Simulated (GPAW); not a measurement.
# Bands by layer and vacuum level of monolayer GaS, strain +1 %, part 2 of 2

How far below the vacuum do the levels of monolayer GaS, strain +1 % lie, and where along the normal do they sit?

GPAW 26.7.0; DFT, PBEsol, PAW datasets of GPAW, plane waves, scalar-relativistic.

So far, gap on the k-mesh (eV): step 2 (relaxing the atoms) 2.38.

## 3. Bands by layer

The main run: bands along the zone's path, the DOS and the planar potential.

Input file run.py:

```python
import json
import numpy as np
from ase import Atoms
from ase.parallel import paropen
from gpaw import GPAW, PW, FermiDirac, Mixer, MixerDif, setup_paths

setup_paths.insert(0, '.')
atoms = Atoms(['S', 'Ga', 'Ga', 'S'],
              cell=[[3.62085, 0.0, 0.0], [-1.810425, 3.135748, 0.0], [0.0, 0.0, 19.65]],
              scaled_positions=[[0.666667, 0.333334, 0.617315], [0.333334, 0.666667, 0.562216], [0.333334, 0.666667, 0.437784], [0.666667, 0.333334, 0.382685]],
              pbc=(True, True, True))
params = dict(mode=PW(420),
              xc='PBEsol',
              kpts={'size': (12, 12, 1), 'gamma': True},
              occupations=FermiDirac(0.02),
              nbands=-8,
              maxiter=200,
              txt='gs.txt',
              mixer=Mixer(0.05, 8, 80))
atoms.calc = calc = GPAW(**params)
atoms.get_potential_energy()
ef = calc.get_fermi_level()
nk, ns = len(calc.get_ibz_k_points()), calc.get_number_of_spins()
out = dict(free=atoms.get_potential_energy(force_consistent=True), ef=ef, nel=calc.get_number_of_electrons(), cell=atoms.cell[:], frac=atoms.get_scaled_positions(wrap=False),
           eig=[[calc.get_eigenvalues(k, s) for k in range(nk)] for s in range(ns)], forces=atoms.get_forces(apply_constraint=False))
out['v'] = calc.get_electrostatic_potential().mean(axis=(0, 1))
out['site_potential'] = calc.get_atomic_electrostatic_potentials()
dos = calc.dos(shift_fermi_level=False)
e = ef + np.arange(-30, 12, 0.05)
out['e'], out['dos'] = e - ef, dos.raw_dos(e, width=0.12)
kpts = [[0.333333, 0.333333, 0.0], [0.316667, 0.316667, 0.0], [0.3, 0.3, 0.0], [0.283333, 0.283333, 0.0], ..., [0.35, 0.3, 0.0]]  # list cut here
bands = calc.fixed_density(kpts=kpts, symmetry='off', txt='bands.txt', convergence={'bands': -2})
out['band_e'] = [[bands.get_eigenvalues(k, s) for k in range(len(kpts))] for s in range(ns)]
bands.write('bands.gpw', mode='all')
with paropen('out.json', 'w') as f:
    json.dump(out, f, default=lambda a: a.tolist())
```

Launch:

```
$ gpaw-setup -f PBEsol S > setup.log
$ gpaw-setup -f PBEsol Ga > setup.log
$ OMP_NUM_THREADS=1 mpirun -n 2 gpaw python run.py > run.log
```

Numbers of over 12 decimals in the logs are rounded to 6 here.

The program printed:

```text
__  _  _
 | _ |_)|_||  |
 |__||  | ||/\| - 26.7.0

units:  Angstrom and eV
cores:  2
OpenMP: True

Versions:

Paths:
        _gpaw.cpython-312-x86_64-linux-gnu.so

Git-hashes:

OMP_NUM_THREADS: 1

Environment variables:
  GPAW_CPUPY:          False
  GPAW_DEBUG:          False
  GPAW_MPI_BACKEND:    cgpaw
  GPAW_MPI_OPTIONS:    None
  GPAW_NO_C_EXTENSION: False
  GPAW_NO_GPU_MPI:     False
  GPAW_TRACE:          False
  GPAW_USE_GPUS:       False

Input parameters:
  mode=PW(ecut=420.0),
  kpts=MonkhorstPack(size=(12, 12, 1), gamma=True),
  maxiter=200,
  mixer=Pulay(name='pulay', nmaxold=8, beta=0.05, weight=80, sigma=0.015, g_ss=None),
  nbands=-8,
  occupations=Occupations(name='fermi-dirac', width=0.02, fixmagmom=False),
  xc=XC(name='PBEsol')

Diagonalizing LCAO Hamiltonian
Converting LCAO to pw mode

           S
        Ga

        Ga

           S

Atoms  # Å, Bohr magnetons
|   | symbol |        x |        y |         z |    initial magnetic moments |
|---|--------|----------|----------|-----------|-----------------------------|
| 0 |      S | 1.810425 | 1.045251 | 12.130240 | ( 0.0000,  0.0000,  0.0000) |
| 1 |     Ga | 0.000002 | 2.090500 | 11.047544 | ( 0.0000,  0.0000,  0.0000) |
| 2 |     Ga | 0.000002 | 2.090500 |  8.602456 | ( 0.0000,  0.0000,  0.0000) |
| 3 |      S | 1.810425 | 1.045251 |  7.519760 | ( 0.0000,  0.0000,  0.0000) |

Unit cell  # Å
| periodic |         x |        y |         z |   lengths |     angles |
|----------|-----------|----------|-----------|-----------|------------|
|      yes |  3.620850 | 0.000000 |  0.000000 |  3.620850 |  90.000000 |
|      yes | -1.810425 | 3.135748 |  0.000000 |  3.620850 |  90.000000 |
|      yes |  0.000000 | 0.000000 | 19.650000 | 19.650000 | 120.000001 |

Number of symmetries: 2
Symmetry operations  # r_c * U_cc + t_c -> r_c
|   | kind |            matrix            |
|---|------|------------------------------|
| 0 |  E   |  1, 0, 0,  0, 1, 0,  0, 0, 1 |
| 1 |  σ   |  1, 0, 0,  0, 1, 0,  0, 0,-1 |

BZ-sampling:
  Number of BZ points: 144
  Number of IBZ points: 74

  Monkhorst-Pack size: [12, 12, 1]
  Monkhorst-Pack shift: [0.041667, 0.041667, 0.0]

K-points  # in reciprocal-cell coordinates
|     |                                coordinates |     weight |
|-----|--------------------------------------------|------------|
|   0 | ( -0.00000000,  -0.00000000,   0.00000000) | 0.00694444 |
|   1 | ( -0.00000000,   0.08333333,   0.00000000) | 0.01388889 |
|   2 | ( -0.00000000,   0.16666667,   0.00000000) | 0.01388889 |
|   3 | ( -0.00000000,   0.25000000,   0.00000000) | 0.01388889 |
|   4 | ( -0.00000000,   0.33333333,   0.00000000) | 0.01388889 |
|   5 | ( -0.00000000,   0.41666667,   0.00000000) | 0.01388889 |
|   6 | ( -0.00000000,   0.50000000,   0.00000000) | 0.00694444 |
|   7 | (  0.08333333,  -0.41666667,   0.00000000) | 0.01388889 |
|   8 | (  0.08333333,  -0.33333333,   0.00000000) | 0.01388889 |
|   9 | (  0.08333333,  -0.25000000,   0.00000000) | 0.01388889 |
| ... |                                            |            |
|  73 | (  0.50000000,   0.50000000,   0.00000000) | 0.00694444 |

Plane wave coefficients: 4408
Cutoff: 420.0 eV

Spin-components: 1 (collinear spins)
Bands:           17
Projectors:      20
Spin-degeneracy: 2
Datatype:        complex128

  Storage: CPU
  Wave functions: 86_328_992 bytes (43_164_496 per core)
  Projectors: 116_798_048 bytes (58_399_024 per core)

Parallelization:
  kpt:    2
  domain: 1
  band:   1

Density:
  Valence electrons: 18.0
  Components: 1
  Grid points: [18 18 96]
  Charge: 0.0  # |e|

Potential:
  Grid points: [18 18 96]

species:
  S:
    name:    Sulfur
    Z:       16.0
    valence: 6
    core:    10
    charge:  0.0  # [|e|]
    compensation charges:
      type: gauss
      rc: 0.24  # [Å]
      lmax: 2
    cutoffs:
      filter: 1.77  # [Å]
      core: 1.66  # [Å]
    projectors
    | kind |    occ | energy [eV] | rcut [Å] |
    |------|--------|-------------|----------|
    |   3s |  2.000 |     -17.192 |    0.974 |
    |   3p |  4.000 |      -6.978 |    0.979 |
    |    s |        |      10.020 |    0.974 |
    |    p |        |      20.234 |    0.979 |
    |    d |        |       0.000 |    0.900 |

    Using partial waves for S as LCAO basis

  Ga:
    name:    Gallium
    Z:       31.0
    valence: 3
    core:    28
    charge:  0.0  # [|e|]
    compensation charges:
      type: gauss
      rc: 0.37  # [Å]
      lmax: 2
    cutoffs:
      filter: 2.06  # [Å]
      core: 4.17  # [Å]
    projectors
    | kind |    occ | energy [eV] | rcut [Å] |
    |------|--------|-------------|----------|
    |   4s |  2.000 |      -8.959 |    1.164 |
    |   4p |  1.000 |      -2.572 |    1.164 |
    |    s |        |      18.252 |    1.164 |
    |    p |        |      24.640 |    1.164 |
    |    d |        |       0.000 |    1.164 |

    Using partial waves for Ga as LCAO basis

Reference energy: -127369.269447  # eV

eigensolver:
  PPCG
  Converge bands: occupied
  niter=2

density mixing:
  Pulay-Mixer
  Linear mixing parameters: 0.05
  Old densities: 8
  Fourier metric: weight=80, sigma=0.015

occupation numbers:
  Fermi-Dirac:
    width: 0.0200  # eV

poisson solver:
  ecut: 3360.0  # eV

xc functional:
  name: PBEsol with 2 nearest neighbor stencil

Initialization done in: 4.654 s

convergence criteria:
- Maximum [total energy] change in last 3 cyles: 0.0005 eV / valence electron
- Maximum integral of absolute [dens]ity change: 0.0001 electrons / valence electron
- Maximum integral of absolute [eigenst]ate change: 4e-08 eV^2 / valence electron
maximum number of iterations: 200

SCF iterations
|iter     |     time |      energy | eigst |  dens |
|---------|----------|-------------|-------|-------|
|iter:   1|          |  -18.282203 | -0.24 |       |
|iter:   2|          |  -18.229328 | -1.71 | -0.93 |
|iter:   3|          |  -18.001763 | -2.10 | -0.97 |
|iter:   4|          |  -17.976526 | -2.82 | -1.20 |
|iter:   5|          |  -17.952962 | -2.43 | -1.32 |
|iter:   6|          |  -17.961829 | -2.87 | -1.65 |
|iter:   7|          |  -17.947222 | -3.02 | -1.82 |
|iter:   8|          |  -17.947238 | -4.68 | -2.59 |
|iter:   9|          |  -17.947138c| -4.78 | -2.68 |
|iter:  10|          |  -17.947144c| -5.91 | -3.38 |
|iter:  11|          |  -17.947135c| -6.02 | -3.28 |
|iter:  12|          |  -17.947134c| -7.41c| -3.96 |
|iter:  13|          |  -17.947134c| -7.61c| -4.15c|

Converged in 13 steps
SCF loop duration: 62.621 s (4.817 s/step)
Energy contributions relative to reference atoms: (reference = -127369.269447)

Energy contributions:
  Kinetic:          34.635498
  Coulomb:         -31.735382
  Zero:              0.124861
  External:          0.000000
  Xc:              -20.972111
  Entropy:          -0.000000
  Spinorbit:         0.000000
  ----------------------------
  Free energy:     -17.947134
  Extrapolated:    -17.947134

dipole moment: (-0.841327, 0.485703, -0.000285)  # |e|*Ang

Fermi level: -1.359
Eigenvalues  # (at kpt = [-0.000, -0.000, 0.000])
| band index |      eig [eV] | occ [0-2] |
|------------|---------------|-----------|
|          0 |       -15.737 |     2.000 |
|          1 |       -15.542 |     2.000 |
|          2 |        -8.394 |     2.000 |
|          3 |        -5.675 |     2.000 |
|          4 |        -3.327 |     2.000 |
|          5 |        -3.327 |     2.000 |
|          6 |        -3.227 |     2.000 |
|          7 |        -3.227 |     2.000 |
|          8 |        -2.500 |     2.000 |
|          9 |        -0.013 |     0.000 |
|         10 |         1.009 |     0.000 |
|         11 |         2.817 |     0.000 |
|         12 |         2.817 |     0.000 |
|         13 |         3.470 |     0.000 |
|         14 |         3.538 |     0.000 |
|         15 |         4.041 |     0.000 |
|         16 |         4.041 |     0.000 |

Gap: 2.375 eV
Transition (v -> c):
  (s=0, k=13, n=8, [0.08, 0.08, 0.00]) -> (s=0, k=0, n=9, [-0.00, -0.00, 0.00])
Direct/indirect transitions are different
Direct gap: 2.487 eV
Transition at: (s=0, k=0, n=8, [-0.00, -0.00, 0.00])

Forces  # eV/Ang
|        x |        y |        z |
|----------|----------|----------|
|  0.00001 | -0.00001 |  0.00797 |  # S    0
| -0.00001 |  0.00001 | -0.00153 |  # Ga   1
| -0.00001 |  0.00001 |  0.00153 |  # Ga   2
|  0.00001 | -0.00001 | -0.00797 |  # S    3

Force computation time: 0.318  # s

timing:  # [seconds]
  Total:  106.807  # ━━━━━━━━━━━━━━━━━━━━━━━━━━━━━━━━━━━━━━━━━━━━━━━━━━━━━━━━
  Init:     4.067  # ━━
  SCF:     62.621  # ━━━━━━━━━━━━━━━━━━━━━━━━━━━━━━━━━
  Forces:   0.318  #

Max RSS: 350.844  # MiB
```

Run time: 1.8 min. Hardware: 2 MPI ranks of Intel Xeon at 2.80GHz (Skylake/Cascade Lake), shared host; 3.5 min of CPU time.

Numbers from this step:

```yaml
free_energy: -17.95 eV
fermi_energy: -1.359 eV
gap_on_the_k_mesh: 2.375 eV
ionisation_potential_upper_face: 6.251 eV
upper_vacuum_level_less_the_lowest_empty_level_kohn_sham_affinity: 3.877 eV
ionisation_potential_lower_face: 6.251 eV
```

A(k,E), total over k along the path and E. Zero: valence-band maximum.

Values in eV⁻¹, 12 rows by 16 columns, each cell a mean:
```
0.99 0.91 0.90 1.09 1.18 1.50 1.79 1.74 1.47 1.42 1.69 1.60 1.38 2.06 1.41 1.00
0.91 0.98 1.24 1.57 1.62 1.14 0.51 0.82 1.01 0.49 0.24 0.37 0.61 0.37 0.68 0.91
0.86 0.94 0.77 0.39 0.45 0.91 0.94 0.95 0.93 1.39 1.49 1.17 1.05 1.49 1.19 0.87
0.20 0.11 0.08 0.07 0.08 0.15 0.60 0.30 0.10 0.11 0.29 0.67 0.81 0.31 0.14 0.20
0.06 0.06 0.07 0.09 0.12 0.14 0.16 0.15 0.13 0.11 0.09 0.08 0.08 0.07 0.06 0.06
0.09 0.14 0.58 0.85 0.89 1.00 1.20 1.09 0.94 0.88 0.71 0.20 0.11 0.11 0.10 0.09
1.32 1.13 0.52 0.32 1.25 2.54 3.19 3.04 1.84 1.23 0.72 1.04 1.10 1.12 1.23 1.32
1.33 1.08 1.34 2.34 1.94 1.06 0.24 0.50 1.62 1.58 2.23 2.43 2.47 2.10 1.37 1.34
0.49 1.64 2.13 1.14 1.08 0.88 0.84 0.86 1.00 1.07 0.89 0.94 0.98 1.30 1.40 0.50
1.47 0.76 0.27 0.80 0.45 0.14 0.13 0.13 0.22 0.81 0.44 0.17 0.12 0.14 0.65 1.45
0.57 0.72 0.87 0.42 0.29 0.18 0.14 0.16 0.23 0.31 0.76 0.56 0.19 0.21 0.36 0.55
1.13 1.02 0.87 0.73 0.67 0.75 0.78 0.77 0.71 0.69 0.84 1.06 1.07 1.10 1.18 1.14
```
Columns: k along the path (Å⁻¹) from 0 to 2.74; rows upwards: E (eV) from -6.67 to 5.50.

A(k,E), top over k along the path and E. Zero: valence-band maximum.

Values in eV⁻¹, 12 rows by 16 columns, each cell a mean:
```
0.23 0.23 0.25 0.35 0.43 0.47 0.55 0.54 0.51 0.50 0.58 0.55 0.47 0.69 0.42 0.24
0.29 0.31 0.39 0.51 0.56 0.45 0.21 0.34 0.37 0.18 0.09 0.13 0.22 0.13 0.22 0.28
0.19 0.22 0.19 0.12 0.17 0.38 0.40 0.40 0.37 0.49 0.53 0.43 0.39 0.49 0.32 0.20
0.05 0.03 0.02 0.02 0.03 0.06 0.25 0.13 0.04 0.04 0.09 0.22 0.26 0.10 0.04 0.05
0.02 0.02 0.02 0.03 0.04 0.06 0.07 0.06 0.05 0.04 0.03 0.03 0.03 0.02 0.02 0.02
0.03 0.04 0.18 0.28 0.31 0.38 0.48 0.42 0.34 0.30 0.23 0.06 0.04 0.04 0.03 0.03
0.41 0.35 0.17 0.13 0.57 1.19 1.51 1.43 0.86 0.56 0.29 0.34 0.34 0.35 0.38 0.41
0.50 0.42 0.58 1.04 0.88 0.49 0.11 0.23 0.74 0.70 0.99 1.08 1.08 0.89 0.53 0.50
0.21 0.67 0.86 0.47 0.46 0.35 0.34 0.34 0.42 0.45 0.33 0.31 0.32 0.49 0.59 0.21
0.63 0.32 0.11 0.34 0.19 0.05 0.05 0.05 0.09 0.35 0.18 0.06 0.04 0.05 0.27 0.63
0.25 0.31 0.37 0.15 0.07 0.05 0.04 0.04 0.06 0.09 0.32 0.24 0.08 0.09 0.15 0.24
0.42 0.36 0.28 0.20 0.15 0.16 0.16 0.16 0.15 0.17 0.25 0.39 0.44 0.45 0.46 0.43
```
Columns: k along the path (Å⁻¹) from 0 to 2.74; rows upwards: E (eV) from -6.67 to 5.50.

A(k,E), middle over k along the path and E. Zero: valence-band maximum.

Ten even steps from '0' (0.02 eV⁻¹) to '9' (0.94 eV⁻¹), each cell a mean:
```
332111222369996556885222388433
667776543453235410025777754666
222233335410001210000011100122
344578874111111264200000013443
347741100110001214643211267643
652000000001110000145667642356
000000000000000000000111000000
000000000000000000000000000000
000000000000000000000000000000
000000122221112222100000000000
000134432222322223442000000000
125530000012221100013542222211
974100001110001111100145566789
321122321100000111233444321223
234212211000000011110111234322
001564220122222111212455542100
112211011100000111133200012211
221000110000000000100000000022
000001000000000000010000000000
000110011100000011001000000000
111124667777777776641111111111
444431000011111100014421122334
```
Columns: k along the path (Å⁻¹) from 0 to 2.74; rows upwards: E (eV) from -6.67 to 5.50.

Peaks of A(k,E) at the labelled points: for each region the eleven nearest the zero at most, each over 6 % of that point's highest, and the highest may be left out; weight and spread sum the levels within three half widths or 0.3 eV, so near peaks share levels. Peaks of the spectral function, the first 40 of 73 rows:

```
point  weight on  E (eV)  A (1/eV)  weight near the peak  rms spread of levels (eV)
    K      total   -6.61     2.202                     1                          0
    K      total   -5.71     2.224                     1                          0
    K      total   -4.19     2.466                     2                      0.191
    K      total   -3.81     2.461                     2                      0.191
    K      total   -2.23      2.33                     1                          0
    K      total   -1.51     3.267                     2                      0.088
    K      total    2.65     2.178                     1                          0
    K      total    3.85     2.208                     1                          0
    K      total    4.93     2.237                     1                          0
    K        top   -6.61     0.734                  0.33                          0
    K        top   -5.71     0.973                 0.441                          0
    K        top   -4.19     1.037                 0.874                      0.191
    K        top   -3.81     1.108                 0.874                      0.191
    K        top   -2.23     0.871                 0.375                          0
    K        top   -1.55     1.171                 0.647                      0.083
    K        top    2.65     0.458                 0.207                          0
    K        top    3.85     0.711                 0.326                          0
    K        top    4.93     0.476                 0.206                          0
    K     middle   -6.61     0.733                  0.34                          0
    K     middle   -5.71     0.278                 0.118                          0
    K     middle   -4.19     0.392                 0.253                      0.181
    K     middle   -3.83     0.247                 0.253                      0.181
    K     middle   -2.23     0.588                  0.25                          0
    K     middle   -1.39     1.367                 0.706                      0.068
    K     middle    2.65     1.262                 0.585                          0
    K     middle    3.85     0.787                 0.349                          0
    K     middle    4.93     1.285                 0.588                          0
    Γ      total   -6.01     2.138                     1                          0
    Γ      total   -3.29      2.17                     1                          0
    Γ      total   -0.89      7.74                     4                       0.05
    Γ      total   -0.11     2.454                     1                          0
    Γ      total    2.37     2.211                     1                          0
    Γ      total    3.39     2.221                     1                          0
    Γ      total    5.21     4.466                     2                          0
    Γ        top   -6.01     0.439                 0.204                          0
    Γ        top   -3.29     0.861                 0.396                          0
    Γ        top   -0.89     3.677                 1.906                       0.05
    Γ        top   -0.11     0.928                 0.364                          0
    Γ        top    2.37     0.937                 0.424                          0
    Γ        top    3.39     0.975                 0.442                          0
```

From the valence-band maximum. Planar mean, electrostatic potential against z:

| z (Å) | planar mean, electrostatic potential (eV) |
| --- | --- |
| 0.0 | 6.25 |
| 0.5 | 6.25 |
| 1.0 | 6.25 |
| 1.5 | 6.25 |
| 2.0 | 6.25 |
| 2.5 | 6.25 |
| 3.0 | 6.25 |
| 3.5 | 6.25 |
| 4.0 | 6.25 |
| 4.5 | 6.25 |
| 5.0 | 6.23 |
| 5.5 | 6.17 |
| 6.0 | 5.89 |
| 6.5 | 4.50 |
| 7.0 | -1.56 |
| 7.5 | -13.9 |
| 8.0 | -8.19 |
| 8.5 | -9.62 |
| 9.0 | -4.51 |
| 9.5 | 1.84 |
| 10.0 | 2.59 |
| 10.5 | -2.03 |
| 11.0 | -9.32 |
| 11.5 | -7.82 |
| 12.0 | -13.5 |
| 12.5 | -5.31 |
| 13.0 | 3.50 |
| 13.5 | 5.67 |
| 14.0 | 6.13 |
| 14.5 | 6.23 |
| 15.0 | 6.25 |
| 15.5 | 6.25 |
| 16.0 | 6.25 |
| 16.5 | 6.25 |
| 17.0 | 6.25 |
| 17.5 | 6.25 |
| 18.0 | 6.25 |
| 18.5 | 6.25 |
| 19.0 | 6.25 |
| 19.5 | 6.25 |

The DOS has structure finer than the step of the table below, so its rows give means over 0.5 eV, whole bins alone (the curve runs from -14.6 to 5.93 eV). Peaks (eV: height): -11.87: 4.84, -5.87: 4.38, -3.37: 4.42, -2.27: 5.01, 3.73: 3.84, 4.93: 4.99, 5.83: 5.67.

Table of DOS by E, zero at the valence-band maximum; means over each step:

```csv
E (eV),DOS (states/eV/cell)
-14.0,0
-13.5,0.171
-13.0,1.42
-12.5,2.03
-12.0,3.73
-11.5,0.649
-11.0,0
-10.5,0
-10.0,0
-9.5,0
-9.0,0
-8.5,0
-8.0,0
-7.5,0
-7.0,0.326
-6.5,1.72
-6.0,2.55
-5.5,1.39
-5.0,0.525
-4.5,0.491
-4.0,0.796
-3.5,2.80
-3.0,2.46
-2.5,3.03
-2.0,4.53
-1.5,2.87
-1.0,2.19
-0.5,1.04
0.0,1.29
0.5,0.00216
1.0,0
1.5,0
2.0,0.0199
2.5,1.19
3.0,2.75
3.5,2.89
4.0,1.12
4.5,0.851
5.0,3.80
5.5,4.42
```

Electrostatic potential energy averaged over the atom's compensation charge by atom:

| atom | electrostatic potential energy averaged over the atom's compensation charge (eV) |
| --- | --- |
| S1 | -189 |
| Ga2 | -73 |
| Ga3 | -73 |
| S4 | -189 |

States with weight above 0.08 nearest the zero at K of the zone, within the window kept, -6.8 to 5.5 eV (levels that the program groups as degenerate share a row):

```
E (eV)  weight, total  weight, top  weight, middle
 -6.61           1.00         0.33            0.34
 -5.71           1.00         0.44            0.12
 -4.20           1.00         0.42            0.17
 -3.81           1.00         0.46            0.09
 -2.23           1.00         0.38            0.25
 -1.56           1.00         0.44            0.13
 -1.39           1.00         0.21            0.58
  2.65           1.00         0.21            0.58
  3.84           1.00         0.33            0.35
  4.92           1.00         0.21            0.59
```

States with weight above 0.08 nearest the zero at Γ of the zone, within the window kept, -6.8 to 5.5 eV (levels that the program groups as degenerate share a row):

```csv
E (eV),"weight, total","weight, top","weight, middle"
-6.01,1.00,0.20,0.59
-3.29,1.00,0.40,0.21
-0.94,2.00,0.94,0.11
-0.84,2.00,0.96,0.07
-0.11,1.00,0.36,0.27
2.38,1.00,0.42,0.15
3.40,1.00,0.44,0.12
5.21,2.00,0.61,0.78
```

States with weight above 0.08 nearest the zero at M of the zone, within the window kept, -6.8 to 5.5 eV (levels that the program groups as degenerate share a row):

| E (eV) | weight, total | weight, top | weight, middle |
| --- | --- | --- | --- |
| -5.98 | 1.00 | 0.44 | 0.11 |
| -3.07 | 1.00 | 0.30 | 0.40 |
| -2.21 | 1.00 | 0.45 | 0.10 |
| -2.00 | 1.00 | 0.47 | 0.06 |
| -1.82 | 1.00 | 0.43 | 0.14 |
| -1.23 | 1.00 | 0.26 | 0.47 |
| 2.38 | 1.00 | 0.31 | 0.39 |
| 2.67 | 1.00 | 0.39 | 0.21 |
| 4.54 | 1.00 | 0.35 | 0.29 |
| 4.75 | 1.00 | 0.35 | 0.29 |

The largest force component on a free atom is 0.008 eV/Å, so the atoms are at rest for these settings too.

## 4. What came out

- ionisation potential: 6.25 eV
- electron affinity (Kohn–Sham): 3.88 eV

What this shows: The valence top of monolayer GaS, strain +1 % lies 6.25 eV below the vacuum and the lowest empty level 3.88 eV. The gap on the path is indirect, from a point between K and Γ to Γ. The strain counts from the parent's lattice, not from this functional's own. The affinity uses the Kohn–Sham gap, which is too small, so the true affinity is lower and the true ionisation potential usually higher.

[Logs are printed without paths, hosts, clocks, repeated set-up lines and the standing remarks that a program may print on its own settings, such as how far it seeks lower states.]

[Hosts, paths, dates, database ids (printed as entryN), source tags and the programs' standing remarks are cut or masked in the printed files.]

[Maps of the electrostatic potential energy from the unnamed code leave out the sawtooth potential of an applied field or a dipole correction, so their vacuum need not be flat; work functions include it.]
